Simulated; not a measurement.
## V_Br (site 1) in BaBr2 (Pnma), charge −1

How does the lattice of BaBr2 (Pnma) respond to V_Br (site 1) at charge −1, and which states lie at the filling edge? The model is a cell of 72 host atoms with 1 Br taken out.

Calculated with an electronic-structure code; plane-wave PAW DFT, PBEsol; relaxation and single points of a defect supercell at fixed charge in a uniform background.

## (1) Starting point

The cell holds 71 atoms: 24 Ba and 47 Br. Cell: a = 16.302 Å, b = 14.718 Å, c = 9.828 Å, α = 90.0°, β = 90.0°, γ = 90.0°. It derives from BaBr2 (space group Pnma). Nearest the centre at fractional (0.571, 0.417, 0.570): Ba49 at 3.18 Å, Ba40 at 3.20 Å, Ba52 at 3.20 Å, Ba15 at 3.26 Å, Br11 at 3.65 Å, Br23 at 3.65 Å, Br56 at 3.76 Å, Br44 at 3.76 Å. The cell carries charge −1.

Structure file:

```xyz
71
Lattice="16.3018 0.0000 0.0000 0.0000 14.7176 0.0000 0.0000 0.0000 9.8277" Properties=species:S:1:pos:R:3 pbc="T T T"
Ba    2.0172    1.2265    8.6719
Ba    6.1337    3.6794    1.1558
Ba    6.0927    1.2265    6.0697
Ba    2.0582    3.6794    3.7580
Br    0.2272    1.2265    1.6626
Br    7.9237    3.6794    8.1651
Br    4.3027    1.2265    3.2512
Br    3.8482    3.6794    6.5765
Br    2.9101    3.6794    0.6902
Br    5.2408    1.2265    9.1375
Br    6.9855    3.6794    4.2237
Br    1.1654    1.2265    5.6041
Ba    2.0172    6.1323    8.6719
Ba    6.1337    8.5853    1.1558
Ba    6.0927    6.1323    6.0697
Ba    2.0582    8.5853    3.7580
Br    0.2272    6.1323    1.6626
Br    7.9237    8.5853    8.1651
Br    4.3027    6.1323    3.2512
Br    3.8482    8.5853    6.5765
Br    2.9101    8.5853    0.6902
Br    5.2408    6.1323    9.1375
Br    6.9855    8.5853    4.2237
Br    1.1654    6.1323    5.6041
Ba    2.0172   11.0382    8.6719
Ba    6.1337   13.4911    1.1558
Ba    6.0927   11.0382    6.0697
Ba    2.0582   13.4911    3.7580
Br    0.2272   11.0382    1.6626
Br    7.9237   13.4911    8.1651
Br    4.3027   11.0382    3.2512
Br    3.8482   13.4911    6.5765
Br    2.9101   13.4911    0.6902
Br    5.2408   11.0382    9.1375
Br    6.9855   13.4911    4.2237
Br    1.1654   11.0382    5.6041
Ba   10.1681    1.2265    8.6719
Ba   14.2845    3.6794    1.1558
Ba   14.2435    1.2265    6.0697
Ba   10.2091    3.6794    3.7580
Br    8.3781    1.2265    1.6626
Br   16.0745    3.6794    8.1651
Br   12.4535    1.2265    3.2512
Br   11.9991    3.6794    6.5765
Br   11.0609    3.6794    0.6902
Br   13.3917    1.2265    9.1375
Br   15.1364    3.6794    4.2237
Br    9.3163    1.2265    5.6041
Ba   10.1681    6.1323    8.6719
Ba   14.2845    8.5853    1.1558
Ba   14.2435    6.1323    6.0697
Ba   10.2091    8.5853    3.7580
Br    8.3781    6.1323    1.6626
Br   16.0745    8.5853    8.1651
Br   12.4535    6.1323    3.2512
Br   11.9991    8.5853    6.5765
Br   11.0609    8.5853    0.6902
Br   13.3917    6.1323    9.1375
Br   15.1364    8.5853    4.2237
Ba   10.1681   11.0382    8.6719
Ba   14.2845   13.4911    1.1558
Ba   14.2435   11.0382    6.0697
Ba   10.2091   13.4911    3.7580
Br    8.3781   11.0382    1.6626
Br   16.0745   13.4911    8.1651
Br   12.4535   11.0382    3.2512
Br   11.9991   13.4911    6.5765
Br   11.0609   13.4911    0.6902
Br   13.3917   11.0382    9.1375
Br   15.1364   13.4911    4.2237
Br    9.3163   11.0382    5.6041
```

Known beforehand: the electronic dielectric constant, (3.83, 3.85, 3.88), and the static one, (11.30, 10.17, 11.19), from a response run on this crystal (DFPT, PBEsol) at that run's own cell.

The cell's shortest repeat is 9.8 Å.

## (2) Relaxation, PBEsol

Random displacements of about 0.05 Å break the site symmetry at the start, so that the relaxation can reach a distorted minimum if there is one. Forces are taken at one point at (¼, ¼, ¼). The cell holds 1 electron more than the neutral one, with a uniform background that keeps it neutral on the whole.

The input, qm1.relax/input.yaml:

```yaml
crystal:
  lattice:
    - [8.1508802, 0.0, 0.0]
    - [0.0, 4.90586537, 0.0]
    - [0.0, 0.0, 9.8277446]
  atoms:
    - { symbol: Ba, position: [0.24748418, 0.25, 0.88239027] }
    - { symbol: Ba, position: [0.75251582, 0.75, 0.11760973] }
    - { symbol: Ba, position: [0.74748418, 0.25, 0.61760973] }
    - { symbol: Ba, position: [0.25251582, 0.75, 0.38239027] }
    - { symbol: Br, position: [0.02787749, 0.25, 0.16917777] }
    - { symbol: Br, position: [0.97212251, 0.75, 0.83082223] }
    - { symbol: Br, position: [0.52787749, 0.25, 0.33082223] }
    - { symbol: Br, position: [0.47212251, 0.75, 0.66917777] }
    - { symbol: Br, position: [0.35702433, 0.75, 0.07022943] }
    - { symbol: Br, position: [0.64297567, 0.25, 0.92977057] }
    - { symbol: Br, position: [0.85702433, 0.75, 0.42977057] }
    - { symbol: Br, position: [0.14297567, 0.25, 0.57022943] }
  supercell: [2, 3, 1]
  defects: [{ vacancy: 59 }]
total_charge: -1
basis:
  ecutwfc: 420
  xc_grid: 2
hamiltonian:
  xc: pbesol
  pseudopotentials: { kind: paw, paw: { folder: soft_1 }, xc_functional: pbe }
kpoints:
  mp_grid: { grid: [1, 1, 1], shift: [0.25, 0.25, 0.25] }
scf:
  occupations: { method: fixed }
  max_iter: 60
output:
  forces: true
  charged_corrections: { epsilon: [3.83, 3.85, 3.88], static_epsilon: [11.3, 10.17, 11.19] }
relax:
  f_tol: 0.02
  max_steps: 80
  random_displacement: { amplitude: 0.05, seed: 1931 }
checkpoint:
  write: "../qm1.relax.run"
  compress: false
  write_wavefunctions: true
  write_every: 100000
```

The run is started by

```bash
dft run input.yaml --threads 8 --pin off --max-ram 15073MiB --backend cpu --events-out ev --progress --plain --runs-dir out
```

Numbers of over 12 decimals in the logs are rounded to 6 here.

The program printed:

```text
[... repeated set-up lines and file paths are left out, and long positions are rounded to six places ...]
Engine: dft, aarch64-unknown-linux-gnu
Pseudopotentials: kind: paw
Pseudopotential: Ba, paw, valence charge 10, recommended cutoff 420 eV (normal), soft_1/Ba.paw
Pseudopotential: Br, paw, valence charge 7, recommended cutoff 420 eV (normal), soft_1/Br.paw
Functional definition: PBEsol
  exchange = pbesol_x
  correlation = pbesol_c
Crystal: 71 atoms, lattice volume = 2357.899 Å³
Basis set: ecut = 420 eV, 46151 PW (Γ), exchange–correlation on 240×200×144 points (8 copies of the dense FFT grid, shifted against one another)
Bands: 356, of which v1, the nominal top of the filled ones, is band 285 counted from 1 (284 counted from 0)
Symmetry: 1 space group operations
k-points: 1
Non-local potential: Ba, projectors of the file, l = 0: 3, l = 1: 2, l = 2: 2, l = 3: 2
Non-local potential: Br, projectors of the file, l = 0: 2, l = 1: 2, l = 2: 2
PAW form: soft (Blöchl's): semilocal exchange-correlation on the pseudo side does not see the compensation charge
PAW frozen core: Ba, regenerated for the run's functional, and the local potential with it (the file was generated under x = pbe(κ = 0.804, μ = 0.219515), c = pbe(β = 0.066725))
PAW frozen core: Br, regenerated for the run's functional, and the local potential with it (the file was generated under x = pbe(κ = 0.804, μ = 0.219515), c = pbe(β = 0.066725))
PAW one-centre angular grid: Ba, 194 points (default); XC on 64 Gauss nodes
PAW one-centre angular grid: Br, 110 points (default); XC on 64 Gauss nodes
Initial density: superposition of atomic densities (chi_scale 0.1, normalization cell, long waves kept (reshape's long-wave potential 0.24 eV rms))
Initial wavefunctions: pseudopotential atomic-orbital guess
Functional: x = pbesol(κ = 0.804, μ = 0.123457), c = pbesol(β = 0.046)
SCF iter   1: F=—  HF=-269502.052102 eV  |F-HF|=—  |Δ(HF+E_count)|=         —  Δρ=3.56e-2  dr2=8.80e1  ethr=3.10e-3  ⟨swp⟩=6.0  Hψ=1253  notcnv=0  defer=68
preconditioner: auto → Resta (q_TF=auto, 2.153 Å⁻¹)  ε∞=3.5  [insulator: Δε(μ)=1.000 eV  Ē_g=11.111 eV  n_scr=402 (ndim 8)  ℏωp=17.5 eV  f_vac=0.000  ε∞_Penn≈3.5]
SCF iter   2: F=—  HF=-269475.227961 eV  |F-HF|=—  |Δ(HF+E_count)|=    2.68e1  Δρ=1.29e-2  dr2=1.19e1  ethr=3.10e-3  ⟨swp⟩=6.0  Hψ=613  notcnv=0  defer=68
SCF iter   3: F=—  HF=-269470.656933 eV  |F-HF|=—  |Δ(HF+E_count)|=    4.57e0  Δρ=4.67e-3  dr2=1.16e0  ethr=2.09e-3  ⟨swp⟩=3.0  Hψ=602  notcnv=0  defer=67
SCF iter   4: F=—  HF=-269470.459201 eV  |F-HF|=—  |Δ(HF+E_count)|=   1.98e-1  Δρ=1.65e-3  dr2=6.63e-1  ethr=2.03e-4  ⟨swp⟩=5.0  Hψ=513  notcnv=0  defer=69
SCF iter   5: F=—  HF=-269470.377613 eV  |F-HF|=—  |Δ(HF+E_count)|=   8.16e-2  Δρ=7.71e-4  dr2=2.67e-2  ethr=1.16e-4  ⟨swp⟩=5.0  Hψ=389  notcnv=0  defer=69
SCF iter   6: F=—  HF=-269470.386977 eV  |F-HF|=—  |Δ(HF+E_count)|=   9.36e-3  Δρ=2.14e-4  dr2=7.77e-3  ethr=4.68e-6  ⟨swp⟩=6.0  Hψ=441  notcnv=0  defer=69
SCF iter   7: F=—  HF=-269470.386856 eV  |F-HF|=—  |Δ(HF+E_count)|=   1.21e-4  Δρ=8.54e-5  dr2=1.33e-3  ethr=1.36e-6  ⟨swp⟩=4.0  Hψ=579  notcnv=0  defer=69
SCF iter   8: F=—  HF=-269470.386876 eV  |F-HF|=—  |Δ(HF+E_count)|=   1.95e-5  Δρ=3.83e-5  dr2=2.57e-4  ethr=2.33e-7  ⟨swp⟩=3.0  Hψ=291  notcnv=0  defer=69
SCF iter   9: F=-269470.386881 eV  HF=-269470.386881 eV  |F-HF|=4.06e-7  |Δ(HF+E_count)|=   4.95e-6  Δρ=7.36e-6  dr2=3.70e-6  ethr=1.75e-9  ⟨swp⟩=5.0  Hψ=1196  notcnv=0
SCF 1 converged in 9 iterations: F = -269470.386881 eV  dr2 = 3.70e-6
  greatest PAW one-centre occupation: 0.955 electrons in one spin orbital (limit 2), on the Ba atom at site 50 (counted from 0), in its partial waves of l = 0
relax step   1: F+E_penalty+E_count = -269470.38688054 eV  Δ(F+E_penalty+E_count) = +0.000e0 eV  max|allowed force component| = 4.938e-1 eV/Å  Δτ_max = 0.0000 Å  (9 SCF iters, dr2 threshold 1.00e-5 eV, accepted)
[... the SCF cycles and remarks between the steps are left out from here to the last step ...]
relax step   2: F+E_penalty+E_count = -269470.76804458 eV  Δ(F+E_penalty+E_count) = -3.812e-1 eV  max|allowed force component| = 1.273e-1 eV/Å  Δτ_max = 0.1891 Å  (6 SCF iters, dr2 threshold 1.52e-5 eV, accepted)
relax step   3: F+E_penalty+E_count = -269470.81346672 eV  Δ(F+E_penalty+E_count) = -4.542e-2 eV  max|allowed force component| = 1.896e-1 eV/Å  Δτ_max = 0.1621 Å  (7 SCF iters, dr2 threshold 1.01e-6 eV, accepted)
relax step   4: F+E_penalty+E_count = -269470.83675243 eV  Δ(F+E_penalty+E_count) = -2.329e-2 eV  max|allowed force component| = 9.074e-2 eV/Å  Δτ_max = 0.0944 Å  (6 SCF iters, dr2 threshold 2.39e-6 eV, accepted)
relax step   5: F+E_penalty+E_count = -269470.84287299 eV  Δ(F+E_penalty+E_count) = -6.121e-3 eV  max|allowed force component| = 2.062e-2 eV/Å  Δτ_max = 0.0367 Å  (5 SCF iters, dr2 threshold 1.89e-6 eV, accepted)
SCF iter   1: F=—  HF=-269470.846585 eV  |F-HF|=—  |Δ(HF+E_count)|=         —  Δρ=2.78e-4  dr2=8.87e-3  ethr=9.91e-6  ⟨swp⟩=6.0  Hψ=634  notcnv=0  defer=69
SCF iter   2: F=—  HF=-269470.844981 eV  |F-HF|=—  |Δ(HF+E_count)|=   1.60e-3  Δρ=1.13e-4  dr2=6.53e-4  ethr=1.56e-6  ⟨swp⟩=2.0  Hψ=530  notcnv=0  defer=69
SCF iter   3: F=—  HF=-269470.844823 eV  |F-HF|=—  |Δ(HF+E_count)|=   1.58e-4  Δρ=5.10e-5  dr2=1.05e-4  ethr=1.15e-7  ⟨swp⟩=2.0  Hψ=498  notcnv=0  defer=69
SCF iter   4: F=—  HF=-269470.844811 eV  |F-HF|=—  |Δ(HF+E_count)|=   1.17e-5  Δρ=1.18e-5  dr2=4.35e-6  ethr=1.84e-8  ⟨swp⟩=3.0  Hψ=508  notcnv=0  defer=66
SCF iter   5: F=—  HF=-269470.844086 eV  |F-HF|=—  |Δ(HF+E_count)|=   7.25e-4  Δρ=2.17e-6  dr2=1.44e-7  ethr=7.62e-10  ⟨swp⟩=2.0  Hψ=557  notcnv=0  defer=65
SCF iter   6: F=-269470.844086 eV  HF=-269470.844086 eV  |F-HF|=6.40e-10  |Δ(HF+E_count)|=   1.12e-7  Δρ=5.04e-7  dr2=1.31e-8  ethr=1.75e-11  ⟨swp⟩=5.0  Hψ=1137  notcnv=0
SCF 6 converged in 6 iterations: F = -269470.844086 eV  dr2 = 1.31e-8
relax step   6: F+E_penalty+E_count = -269470.84408615 eV  Δ(F+E_penalty+E_count) = -1.213e-3 eV  max|allowed force component| = 9.372e-3 eV/Å  Δτ_max = 0.0158 Å  (6 SCF iters, accepted)
NSCF: frozen V_eff on 1 k-points
the band table was solved once a step of the walk had ended and its energy, with any forces and stress, was formed, with the checks that follow a solve (1686 applications of the Hamiltonian). They found nothing against the state; [...]
SCF converged after 6 iterations
Free energy (F): -269470.844086 eV
Harris-Foulkes:  -269470.844086 eV  (|F-HF|=6.40e-10)
Internal energy: -269470.844086 eV  (E = F + TS)
E sigma→0 (E₀):  -269470.844086 eV
Fermi energy:    8.348610 eV
--- Per-component energies (eV) ---
  E_band       = -1886.638544
  E_kinetic    = 10046.421596
  E_local      = -15929.611191  (includes V_loc(G=0)·N_el)
  E_nonlocal   = 4704.310181
  E_hartree    = 4410.315035
  E_xc         = -13914.302359
  E_vxc        = -8248.351361  (∫ρ·V_xc dr)
  E_paw        = -229285.176387  (= ΣΔE_a)
  E_vpaw       = -1280.037447  (= ΣTr[D̂ρ^β])
  E_aug_tail   = -0.000116  (compensation charges beyond the density's cutoff)
  E_ewald      = -29510.772078
  E_core_change = 7.971233  (= ΣΔE_core)
  E_smearing   = -0.000000  (= −TS)
  E_closure    = 0.000000  (closes the sum)
  E_deformation_potential = -12.658278  (in the stress; not in F)
  Σ components = -269470.844086   (vs F -269470.844086, Δ=0.00e0)
--- Forces (eV/Å), atoms counted from 1 ---
  atom   1  Ba     0.00355926     0.00055095    -0.00184923
  atom   2  Ba     0.00189170     0.00097863     0.00114457
  [... 3 atoms left out ...]
  atom   6  Br    -0.00238007    -0.00075332    -0.00106772
  [... 4 atoms left out ...]
  atom  11  Br    -0.00054154    -0.00114609    -0.00019320
  [... 3 atoms left out ...]
  atom  15  Ba     0.00041908    -0.00137977     0.00114996
  [... 2 atoms left out ...]
  atom  18  Br     0.00025896     0.00135254    -0.00108775
  [... 4 atoms left out ...]
  atom  23  Br    -0.00074675     0.00167435     0.00032118
  [... 16 atoms left out ...]
  atom  40  Ba     0.00201449    -0.00259109     0.00554978
  [... 3 atoms left out ...]
  atom  44  Br     0.00581610    -0.00262112    -0.00419191
  [... 4 atoms left out ...]
  atom  49  Ba    -0.00082081     0.00150741     0.00034849
  [... 2 atoms left out ...]
  atom  52  Ba    -0.00160312     0.00937207    -0.00396620
  [... 3 atoms left out ...]
  atom  56  Br     0.00227606    -0.00040709     0.00440156
  [... 15 atoms left out ...]
  max |Σ_I F_I| component: 2.97e-5 eV/Å
--- Charged-cell corrections in eV (Makov–Payne, q = -1.000 e, ε = [11.300, 10.170, 11.190]) ---
  F (periodic)     = -269470.844086  (uncorrected; the corrections below are reported, never added to it)
  E_corr1          = +0.129726  (monopole, q²α_M/2ε̄L, of the cell on which ε is isotropic)
  F Makov-Payne    = -269470.714360  (F + E_corr1; no measured alignment; for a localised charge, not one spread in a band: unchecked)
  no potential alignment in this run, which stands beside a crystal: run the host's input off dft write-host-input, and read the two finished runs by dft place-levels (neither reads a slab, a wire or a sheet, whose cell leaves a vacuum)
--- Band table (eV) ---
  k-point 0: bands = ["-21.4420", "-21.4372", "-21.4264", "-21.4229", [... 348 left out ...] "10.5649", "10.5929", "10.5978", "10.6236"]
--- Relaxed structure (6 steps of the walk, 6 accepted, 0 SCFs on fresh bases) ---
  F+E_penalty+E_count = -269470.84408615 eV   max|allowed force component| = 9.372e-3 eV/Å
  atoms:
    - { symbol: Ba, position: [0.124237, 0.084214, 0.881648] }
    - { symbol: Ba, position: [0.379240, 0.250700, 0.116517] }
    [... 3 atoms left out ...]
    - { symbol: Br, position: [0.485968, 0.249741, 0.822546] }
    [... 4 atoms left out ...]
    - { symbol: Br, position: [0.428076, 0.250387, 0.430253] }
    [... 3 atoms left out ...]
    - { symbol: Ba, position: [0.383210, 0.416500, 0.621140] }
    [... 2 atoms left out ...]
    - { symbol: Br, position: [0.485884, 0.583184, 0.822848] }
    [... 4 atoms left out ...]
    - { symbol: Br, position: [0.428031, 0.582674, 0.430191] }
    [... 16 atoms left out ...]
    - { symbol: Ba, position: [0.622265, 0.264362, 0.393285] }
    [... 3 atoms left out ...]
    - { symbol: Br, position: [0.734152, 0.252218, 0.671882] }
    [... 4 atoms left out ...]
    - { symbol: Ba, position: [0.623908, 0.416333, 0.858062] }
    [... 2 atoms left out ...]
    - { symbol: Ba, position: [0.621978, 0.568622, 0.393558] }
    [... 3 atoms left out ...]
    - { symbol: Br, position: [0.734772, 0.580997, 0.670955] }
    [... 15 atoms left out ...]
```

It took 4.5 min on 8 threads of Arm Neoverse N1, shared host; peak memory 4.4 GiB.

The steps of the relaxation:

```tsv
step	energy less that of the first step (eV)	largest force component (eV/Å)
1	0.0000	0.4938
2	-0.3812	0.1273
3	-0.4266	0.1896
4	-0.4499	0.0907
5	-0.4560	0.0206
6	-0.4572	0.0094
```

The atoms that moved most (Å, from the sites as typed, ahead of the random displacement, the mean shift of all atoms taken out):

```tsv
atom	dx	dy	dz	length
Ba52	-0.072	-0.214	0.107	0.250
Ba40	-0.068	0.214	0.105	0.248
Ba49	0.000	-0.002	-0.242	0.242
Ba15	0.152	0.000	0.032	0.155
Br57	-0.078	-0.058	0.015	0.098
Br45	-0.073	0.059	0.017	0.095
Ba50	-0.072	-0.008	0.046	0.086
Br55	0.084	0.002	-0.019	0.086
```

The largest force component ends at 0.0094 eV/Å, within the tolerance of 0.02 eV/Å. The energy fell by 0.46 eV, counted from the randomly displaced start.

The atoms nearest to the centre after the run:

```tsv
atom	distance (Å)
Ba52	2.949
Ba49	2.955
Ba40	2.955
Ba15	3.110
Br23	3.651
Br11	3.653
Br44	3.727
Br56	3.730
Br18	3.757
Br6	3.759
```

(Part 1 of 2 ends here.)

[Logs are printed without paths, hosts, clocks, repeated set-up lines and the standing remarks that a program may print on its own settings, such as how far it seeks lower states.]

[Hosts, paths, dates, database ids (printed as entryN), source tags and the programs' standing remarks are cut or masked in the printed files.]

[A defect's name tells the site on which it was built; relaxed atoms can leave that site.]

[For some hosts the program warned that the k-mesh of the response run may be too coarse for force constants and the static dielectric constant; such warnings are not shown here.]
